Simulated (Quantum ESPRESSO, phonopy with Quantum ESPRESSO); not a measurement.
# GdAl (Pm-3m): linear response and finite displacements

Wanted: force constants of GdAl (Pm-3m) by two methods.

Program: Quantum ESPRESSO 7.5. Level of theory: DFT PBEsol, scalar-relativistic, plane waves, PseudoDojo norm-conserving, 4f in core pseudopotentials. Results are calculated unless marked as measured.

This is a report of a sequence of runs, with most program output left out.

### Step 1. The starting structure

The structure is cubic, space group Pm-3m (No. 221). Conventional cell: a = 3.628 Å, b = 3.628 Å, c = 3.628 Å, α = 90.00°, β = 90.00°, γ = 90.00°. Nearest to Gd lie 8 Al at 3.14 Å. Nearest to Al lie 8 Gd at 3.14 Å. Farther neighbours are not listed.

### Step 2. A first look

Before anything dear is run, a loose run with smearing shows whether this is a metal and how far the cell is from rest.

Contents of probe.in:

```
 &control
    calculation='scf',
    prefix='x',
    outdir='./tmp',
    pseudo_dir='./pseudo',
    tprnfor=.true.,
    tstress=.true.,
    verbosity='high',
 /
 &system
    ibrav=0,
    nat=2,
    ntyp=2,
    ecutwfc=44.0,
    input_dft='pbesol',
    occupations='smearing',
    smearing='gaussian',
    degauss=0.01,
 /
 &electrons
    conv_thr=1.0d-07,
    mixing_beta=0.7,
    electron_maxstep=100,
 /
ATOMIC_SPECIES
 Gd    157.2500  Gd.upf
 Al     26.9815  Al.upf
CELL_PARAMETERS angstrom
     3.627964130    0.000000000    0.000000000
     0.000000000    3.627964130    0.000000000
     0.000000000    0.000000000    3.627964130
ATOMIC_POSITIONS crystal
 Gd     0.000000000   0.000000000   0.000000000
 Al     0.500000000   0.500000000   0.500000000
K_POINTS automatic
 6 6 6 0 0 0
```

Run with:

```sh
> OMP_NUM_THREADS=1 mpirun -n 4 pw.x -nk 4 -in probe.in > probe.out
```

Elapsed: 1.9 s, on 4 MPI ranks of Arm Neoverse V2, shared host; 7.2 s of CPU time.

Numbers from this step:

| Item | Value |
| --- | --- |
| volume per atom | 23.88 Å³ |
| pressure | -2.428 GPa |
| gap on the k-mesh | 0 eV |

No gap opens on this mesh, so smearing is kept; the start stands at -2.4 GPa.

### Step 3. Relaxing the cell and atoms

The harmonic expansion starts where the forces on the atoms vanish, and stress shifts the frequencies, so cell and atoms are relaxed with tight thresholds.

Contents of relax.in:

```
 &control
    calculation='vc-relax',
    prefix='x',
    outdir='./tmp',
    pseudo_dir='./pseudo',
    tprnfor=.true.,
    tstress=.true.,
    forc_conv_thr=2.0d-05,
    etot_conv_thr=1.0d-07,
    nstep=40,
 /
 &system
    ibrav=0,
    nat=2,
    ntyp=2,
    ecutwfc=44.0,
    input_dft='pbesol',
    occupations='smearing',
    smearing='mv',
    degauss=0.02,
 /
 &electrons
    conv_thr=1.0d-11,
    mixing_beta=0.7,
    electron_maxstep=100,
 /
 &ions
 /
 &cell
    press_conv_thr=0.1,
 /
ATOMIC_SPECIES
 Gd    157.2500  Gd.upf
 Al     26.9815  Al.upf
CELL_PARAMETERS angstrom
     3.627964130    0.000000000    0.000000000
     0.000000000    3.627964130    0.000000000
     0.000000000    0.000000000    3.627964130
ATOMIC_POSITIONS crystal
 Gd     0.000000000   0.000000000   0.000000000
 Al     0.500000000   0.500000000   0.500000000
K_POINTS automatic
 8 8 8 0 0 0
```

Run with:

```sh
> OMP_NUM_THREADS=1 mpirun -n 4 pw.x -nk 4 -in relax.in > relax.out
```

It took 15 s on 4 MPI ranks.

Step by step:

```tsv
step	energy less that of the first step (eV)	largest force (eV/Å)	pressure (GPa)	volume (Å³)
1	0.0000	0.0000	-2.48	47.75
2	-0.0078	0.0000	-1.70	47.15
3	-0.0139	0.0000	-0.46	46.26
4	-0.0144	0.0000	0.02	45.94
5	-0.0144	0.0000	0.00	45.95
6	-0.0129	0.0000	-0.07	45.95
```

```tsv
conventional cell, symmetrised	before	after	change
a (Å)	3.628	3.582	-1.3 %
b (Å)	3.628	3.582	-1.3 %
c (Å)	3.628	3.582	-1.3 %
volume (Å³/atom)	23.88	22.97	-3.8 %
```

Final coordinates:

```xyz
2
Lattice="3.5817 0.0000 0.0000 0.0000 3.5817 0.0000 0.0000 0.0000 3.5817" Properties=species:S:1:pos:R:3 pbc="T T T"
Gd    0.0000    0.0000    0.0000
Al    1.7909    1.7909    1.7909
```

The last row of the table of steps is pw.x's closing run on a basis chosen anew for the final cell, so its energy can jump.

This step gave:

- volume per atom: 22.97 Å³
- pressure: -0.066 GPa

The volume changes by -3.8 % from the cell with which this run began.

### Step 4. Self-consistent run for the response

Perturbation theory inherits every error of the wavefunctions, so the threshold is set near the limit of the arithmetic. Smearing stays on, as the first look found no gap above 0.3 eV.

Contents of scf.in:

```
 &control
    calculation='scf',
    prefix='x',
    outdir='./tmp',
    pseudo_dir='./pseudo',
    tprnfor=.true.,
    tstress=.true.,
 /
 &system
    ibrav=0,
    nat=2,
    ntyp=2,
    ecutwfc=44.0,
    input_dft='pbesol',
    occupations='smearing',
    smearing='mv',
    degauss=0.02,
 /
 &electrons
    conv_thr=1.0d-12,
    mixing_beta=0.7,
    electron_maxstep=100,
 /
ATOMIC_SPECIES
 Gd    157.2500  Gd.upf
 Al     26.9815  Al.upf
CELL_PARAMETERS angstrom
     3.581729640    0.000000000    0.000000000
     0.000000000    3.581729640    0.000000000
     0.000000000    0.000000000    3.581729640
ATOMIC_POSITIONS crystal
 Gd     0.000000000   0.000000000   0.000000000
 Al     0.500000000   0.500000000   0.500000000
K_POINTS automatic
 8 8 8 0 0 0
```

Run with:

```sh
> OMP_NUM_THREADS=1 mpirun -n 4 pw.x -nk 4 -in scf.in > scf.out
```

Elapsed: 3.4 s, on 4 MPI ranks.

The cell stands at -0.066 GPa, close enough for phonons.

### Step 5. Linear response on the mesh

Linear response treats each wavevector in the unit cell, with no supercell; the 2×2×2 mesh fixes the range of the force constants to be had.

Contents of ph.in:

```
phonons
 &inputph
    prefix='x',
    outdir='./tmp',
    fildyn='x.dyn',
    tr2_ph=1.0d-18,
    alpha_mix(1)=0.4,
    nmix_ph=8,
    ldisp=.true.,
    nq1=2,
    nq2=2,
    nq3=2,
 /
```

Run with:

```sh
> OMP_NUM_THREADS=1 mpirun -n 4 ph.x -nk 4 -in ph.in > ph.out
```

Elapsed: 2.9 min, on 4 MPI ranks; 12 min of CPU time.

Numbers from this step:

```
largest acoustic frequency at the zone centre before the sum rule  : -4.3 cm⁻¹
highest optical zone-centre mode (no LO-TO term)                   : 222.8 cm⁻¹
lowest optical zone-centre mode                                    : 222.8 cm⁻¹
lowest mode on the q mesh (acoustic ones at the zone centre apart) : 27.01 cm⁻¹
```

Frequencies (cm⁻¹) at each irreducible wavevector; negative means imaginary. Frequencies by wavevector:

```tsv
q (fractions)	star	mode 1	mode 2	mode 3	mode 4	mode 5	mode 6
0 0 0	1	-4.3	-4.3	-4.3	222.8	222.8	222.8
0 0 -0.5	3	86.9	86.9	130.1	220.9	220.9	225.5
0 -0.5 -0.5	3	27.01	27.01	69.13	237.8	259.3	259.3
-0.5 -0.5 -0.5	1	126	126	126	257.2	257.2	257.2
```

The acoustic modes at Γ come out as far as 4.3 cm⁻¹ from zero, where they should vanish, a small numerical error.

### Step 6. Fourier transform to real space

The dynamical matrices of the mesh are Fourier-transformed to force constants in real space.

Contents of q2r.in:

```
 &input
    fildyn='x.dyn',
    zasr='crystal',
    flfrc='x.fc',
 /
```

Run with:

```sh
> q2r.x < q2r.in > q2r.out
```

Run time: 0.47 s. Hardware: 1 thread.

### Step 7. Interpolated phonon bands

From the force constants any wavevector is cheap; points of the mesh come back as solved, but for the sum rule and, in polar crystals, the LO-TO term at Γ; the rest is interpolation.

Contents of matdyn.in:

```
 &input
    asr='crystal',
    flfrc='x.fc',
    flfrq='x.freq',
    flvec='x.modes',
    q_in_band_form=.true.,
    q_in_cryst_coord=.true.,
 /
8
  0.0000000   0.0000000   0.0000000  12  ! GAMMA
  0.0000000   0.5000000   0.0000000  12  ! X
  0.5000000   0.5000000   0.0000000  12  ! M
  0.0000000   0.0000000   0.0000000  12  ! GAMMA
  0.5000000   0.5000000   0.5000000  12  ! R
  0.0000000   0.5000000   0.0000000   1  ! X
  0.5000000   0.5000000   0.5000000  12  ! R
  0.5000000   0.5000000   0.0000000   1  ! M
```

Run with:

```sh
> matdyn.x -in matdyn.in > matdyn.out
```

Run time: 0.47 s. Hardware: 1 thread.

This step gave:

```
lowest frequency on the path      : 0 cm⁻¹
mean frequency                    : 158.2 cm⁻¹
Debye temperature (second moment) : 331 K
logarithmic mean frequency        : 132.5 cm⁻¹
```

Matdyn.x, sum rule crystal. Phonon branches along the path, in cm⁻¹:

```tsv
point	branch 1	branch 2	branch 3	branch 4	branch 5	branch 6
Γ	0	0	0	223	223	223
halfway	61	61	90	222	222	225
X	87	87	130	221	221	226
halfway	60	78	86	230	244	244
M	27	27	69	238	259	259
halfway	31	71	106	222	226	244
Γ	0	0	0	223	223	223
halfway	77	77	86	237	240	240
R	126	126	126	257	257	257
halfway	58	90	106	236	250	253
X	87	87	130	221	221	226
jump to R	126	126	126	257	257	257
halfway	91	91	102	248	258	258
M	27	27	69	238	259	259
```

Lowest modes at the softest wavevector of the mesh; phase exp(i q.(R + tau)). Modes at q = (0.500, 0.500, 0.000), with each element's share of the kinetic energy:

```tsv
mode	frequency (cm⁻¹)	Gd %	Al %
1	27.0	76	24
2	27.0	76	24
3	69.1	100	0
4	237.9	0	100
5	259.3	24	76
6	259.3	24	76
```

Displacements in mode 2 (27.0 cm⁻¹), the largest set to 1, in the home cell:
```
Gd1 0.73 0.00 0.00
Al2 0.00 1.00 0.00
```

Displacements in mode 6 (259.3 cm⁻¹), the largest set to 1, in the home cell:
```
Gd1  0.24  0.00  0.00
Al2  0.00 -1.00  0.00
```

Force constants by pair (phonopy on the run's constants); pairs near half the supercell's span include their periodic images. Pair force constants, by row:

```tsv
atom	neighbour	distance (Å)	third of the trace (eV/Å²)	along the pair's line (eV/Å²)
Gd1	itself	0	6.786	–
Gd1	Al	3.102	-0.5251	-2.236
Gd1	Gd	3.582	-0.7841	-2.862
Gd1	Gd	5.065	-0.0315	0.1046
Gd1	Gd	6.204	-0.1386	-0.1386
Al2	itself	0	5.154	–
Al2	Gd	3.102	-0.5251	-2.236
Al2	Al	3.582	-0.3377	-0.2798
Al2	Al	5.065	0.0766	0.0135
Al2	Al	6.204	-0.1696	-0.1696
```

Harmonic mean-square displacement, third of the trace. Mean-square displacements:

```tsv
T (K)	Gd1 U_eq (Å²)	Al2 U_eq (Å²)
0	0.00143	0.00339
100	0.00356	0.00555
300	0.01004	0.01327
600	0.01995	0.02581
```

Mode patterns, pair constants, displacements and means over the zone were worked out by phonopy from the force constants of q2r.x.

All branches are real along the path.

### Step 8. Sums over the zone

Sums over the zone need many more wavevectors than were solved, so the interpolation is sampled on a dense mesh.

Contents of matdyn.in:

```
 &input
    asr='crystal',
    flfrc='x.fc',
    dos=.true.,
    fldos='x.dos',
    nk1=13,
    nk2=13,
    nk3=13,
    deltaE=1.0,
 /
```

Run with:

```sh
> matdyn.x -in matdyn.in > matdyn.out
```

Elapsed: 1.6 s, on 1 thread.

Numbers from this step:

| Item | Value |
| --- | --- |
| share of modes beyond 3i cm⁻¹ on the dense interpolated mesh | 0 |
| zero-point energy per atom | 29.31 meV |
| heat capacity at 300 K | 23.52 J/(mol atoms K) |
| vibrational entropy at 300 K | 37.05 J/(mol atoms K) |

The phonon density of states has structure finer than the step of the table below, so its rows give means over 5 cm⁻¹, whole bins alone (the curve runs from 0 to 260 cm⁻¹). Peaks (cm⁻¹: height): total 54.0: 0.0457, 75.0: 0.0628, 96.0: 0.0575, 224.0: 0.0869, 258.0: 0.0969; Al 224.0: 0.0823, 258.0: 0.0829; Gd 54.0: 0.0390, 75.0: 0.0585, 96.0: 0.0537, 256.0: 0.0143.

Tetrahedra. Phonon density of states against wavenumber; means over each step; values in 1/cm⁻¹/cell:

```tsv
wavenumber (cm⁻¹)	total	Al	Gd
5	3.9e-5	6.0e-6	3.3e-5
10	1.5e-4	2.3e-5	1.3e-4
15	7.2e-4	1.0e-4	6.1e-4
20	0.00129	1.9e-4	0.00110
25	0.00265	3.9e-4	0.00226
30	0.00614	0.00100	0.00513
35	0.0126	0.00230	0.0103
40	0.0193	0.00354	0.0158
45	0.0231	0.00399	0.0191
50	0.0305	0.00485	0.0256
55	0.0400	0.00577	0.0342
60	0.0305	0.00411	0.0264
65	0.0297	0.00362	0.0261
70	0.0350	0.00352	0.0314
75	0.0538	0.00392	0.0499
80	0.0479	0.00334	0.0446
85	0.0475	0.00333	0.0442
90	0.0399	0.00338	0.0365
95	0.0450	0.00314	0.0418
100	0.0488	0.00274	0.0460
105	0.0371	0.00172	0.0354
110	0.0225	0.00101	0.0214
115	0.0146	5.3e-4	0.0141
120	0.00884	2.3e-4	0.00861
125	0.00243	5.3e-5	0.00238
130	6.8e-5	5.0e-7	6.7e-5
135	0	0	0
140	0	0	0
145	0	0	0
150	0	0	0
155	0	0	0
160	0	0	0
165	0	0	0
170	0	0	0
175	0	0	0
180	0	0	0
185	0	0	0
190	0	0	0
195	0	0	0
200	0	0	0
205	0	0	0
210	0	0	0
215	0.00987	0.00961	2.5e-4
220	0.0402	0.0389	0.00128
225	0.0810	0.0769	0.00407
230	0.0799	0.0754	0.00447
235	0.0784	0.0730	0.00536
240	0.0692	0.0624	0.00677
245	0.0652	0.0568	0.00836
250	0.0679	0.0578	0.0101
255	0.0826	0.0700	0.0127
```

Harmonic thermodynamic functions per atom, summed over the density of states scaled to three modes an atom; melting is ignored. Thermodynamic functions:

```tsv
T (K)	F_vib (meV/atom)	S (J/mol-atom/K)	C_V (J/mol-atom/K)
0	29.31	0	0
50	28.34	5.624	9.003
100	23.13	14.31	16.29
200	0.83	27.8	21.95
300	-33.04	37.05	23.52
400	-75.15	43.91	24.12
500	-123.6	49.33	24.41
600	-177.1	53.79	24.57
700	-234.8	57.59	24.67
800	-296.3	60.89	24.73
900	-360.9	63.8	24.77
1000	-428.4	66.41	24.81
```

At 300 K the heat capacity has reached 94 % of the Dulong-Petit value.

### Step 9. Zone-centre analysis

A rigid shift of the crystal must cost nothing, but grids and finite bases break this; the acoustic sum rule is imposed before the matrix is diagonalised again.

Contents of dynmat.in:

```
 &input
    fildyn='x.dyn1',
    asr='simple',
    fileig='dynmat.eig',
 /
```

Run with:

```sh
> dynmat.x -in dynmat.in > dynmat.out
```

Run time: 0.47 s. Hardware: 1 thread.

Unit eigenvectors of the mass-weighted matrix after the sum rule; no LO-TO term. Modes at Γ, with each element's share of the kinetic energy:

```tsv
mode	frequency (cm⁻¹)	symmetry	Gd %	Al %
1	0.0	acoustic	85	15
2	0.0	acoustic	85	15
3	0.0	acoustic	85	15
4	222.8	T1u	15	85
5	222.8	T1u	15	85
6	222.8	T1u	15	85
```

Displacements in mode 4 (222.8 cm⁻¹), the largest set to 1:
```
Gd1  0.00  0.00 -0.17
Al2  0.00  0.00  1.00
```

The rule moves no optical mode by more than 0.1 cm⁻¹.

### Step 10. Sum rules set otherwise: a sum rule for molecules or wires on a crystal

This rule also removes rotations, which suits molecules and not a crystal; it is tried to see the harm.

Contents of dynmat.in:

```
 &input
    fildyn='x.dyn1',
    asr='zero-dim',
    fileig='dynmat.eig',
 /
```

Run with:

```sh
> dynmat.x -in dynmat.in > dynmat.out
```

Wall time 0.47 s (1 thread).

The run ended normally, but on settings that are not sound.

The fault: a sum rule for molecules or wires on a crystal; 2 optical modes are projected out to zero frequency, as if they were rotations.

For a crystal the rule has to be 'simple' or 'crystal'.

Zone-centre frequencies as printed; negative means imaginary. Modes:

```tsv
mode	frequency (cm⁻¹)
1	0
2	0
3	0
4	0
5	0
6	222.7
```

### Step 11. The dispersion under another sum rule (asr no)

The sum rule corrects the force constants themselves, so it can shift branches at any wavevector, low ones most.

Contents of matdyn.in:

```
 &input
    asr='no',
    flfrc='x.fc',
    flfrq='x.freq',
    flvec='x.modes',
    q_in_band_form=.true.,
    q_in_cryst_coord=.true.,
 /
8
  0.0000000   0.0000000   0.0000000   8  ! GAMMA
  0.0000000   0.5000000   0.0000000   8  ! X
  0.5000000   0.5000000   0.0000000   8  ! M
  0.0000000   0.0000000   0.0000000   8  ! GAMMA
  0.5000000   0.5000000   0.5000000   8  ! R
  0.0000000   0.5000000   0.0000000   1  ! X
  0.5000000   0.5000000   0.5000000   8  ! R
  0.5000000   0.5000000   0.0000000   1  ! M
```

Run with:

```sh
> matdyn.x -in matdyn.in > matdyn.out
```

The job ended after 0.47 s (1 thread).

Numbers from this step:

- lowest frequency on the path: -4.297 cm⁻¹

Matdyn.x, sum rule no. The phonon branches at the labelled points (cm⁻¹):

```tsv
point	branch 1	branch 2	branch 3	branch 4	branch 5	branch 6
Γ	-4	-4	-4	223	223	223
halfway	61	61	90	222	222	225
X	87	87	130	221	221	226
halfway	60	78	86	230	244	244
M	27	27	69	238	259	259
halfway	30	71	106	222	226	244
Γ	-4	-4	-4	223	223	223
halfway	77	77	86	237	240	240
R	126	126	126	257	257	257
halfway	58	90	106	236	250	253
X	87	87	130	221	221	226
jump to R	126	126	126	257	257	257
halfway	91	91	102	248	258	258
M	27	27	69	238	259	259
```

At the labelled points the branches move by no more than 4.4 cm⁻¹.

### Step 12. Displaced cells

Forces on all atoms of a supercell with one atom moved give a row of the force constants; symmetry keeps the number of cells small.

phonopy's generate_displacements, with the cell and distance of the script printed below, gave the displaced supercells; each was written as a pw.x input.

Contents of disp-001.in:

```
 &control
    calculation='scf',
    prefix='x',
    outdir='./tmp',
    pseudo_dir='./pseudo',
    tprnfor=.true.,
 /
 &system
    ibrav=0,
    nat=16,
    ntyp=2,
    ecutwfc=44.0,
    input_dft='pbesol',
    occupations='smearing',
    smearing='mv',
    degauss=0.02,
 /
 &electrons
    conv_thr=1.0d-10,
    mixing_beta=0.7,
    electron_maxstep=100,
 /
ATOMIC_SPECIES
 Gd    157.2500  Gd.upf
 Al     26.9815  Al.upf
CELL_PARAMETERS angstrom
     7.163459280    0.000000000    0.000000000
     0.000000000    7.163459280    0.000000000
     0.000000000    0.000000000    7.163459280
ATOMIC_POSITIONS crystal
 Gd     0.002791947   0.000000000   0.000000000
 Gd     0.500000000   0.000000000   0.000000000
 Gd     0.000000000   0.500000000   0.000000000
 Gd     0.500000000   0.500000000   0.000000000
 Gd     0.000000000   0.000000000   0.500000000
 Gd     0.500000000   0.000000000   0.500000000
 Gd     0.000000000   0.500000000   0.500000000
 Gd     0.500000000   0.500000000   0.500000000
 Al     0.250000000   0.250000000   0.250000000
 Al     0.750000000   0.250000000   0.250000000
 Al     0.250000000   0.750000000   0.250000000
 Al     0.750000000   0.750000000   0.250000000
 Al     0.250000000   0.250000000   0.750000000
 Al     0.750000000   0.250000000   0.750000000
 Al     0.250000000   0.750000000   0.750000000
 Al     0.750000000   0.750000000   0.750000000
K_POINTS automatic
 4 4 4 0 0 0
```

Run with:

```sh
> OMP_NUM_THREADS=1 pw.x -in disp-001.in > disp-001.out
```

Run time: 9.1 min. Hardware: 1 thread.

### Step 13. Displaced cells

disp-002.in, as its differences from disp-001.in of step 12:

```diff
@@ -30,3 +30,3 @@
 ATOMIC_POSITIONS crystal
- Gd     0.002791947   0.000000000   0.000000000
+ Gd     0.000000000   0.000000000   0.000000000
  Gd     0.500000000   0.000000000   0.000000000
@@ -38,3 +38,3 @@
  Gd     0.500000000   0.500000000   0.500000000
- Al     0.250000000   0.250000000   0.250000000
+ Al     0.252791947   0.250000000   0.250000000
  Al     0.750000000   0.250000000   0.250000000
```

Run with:

```sh
> OMP_NUM_THREADS=1 pw.x -in disp-002.in > disp-002.out
```

Wall time 9.2 min (1 thread).

(Part 1 of 2 ends here.)

[Host names and launcher messages were left out of these logs when they were recorded.]

[Logs are printed without paths, hosts, clocks, repeated set-up lines and the standing remarks that a program may print on its own settings, such as how far it seeks lower states.]

[Hosts, paths, dates, database ids (printed as entryN), source tags and the programs' standing remarks are cut or masked in the printed files.]
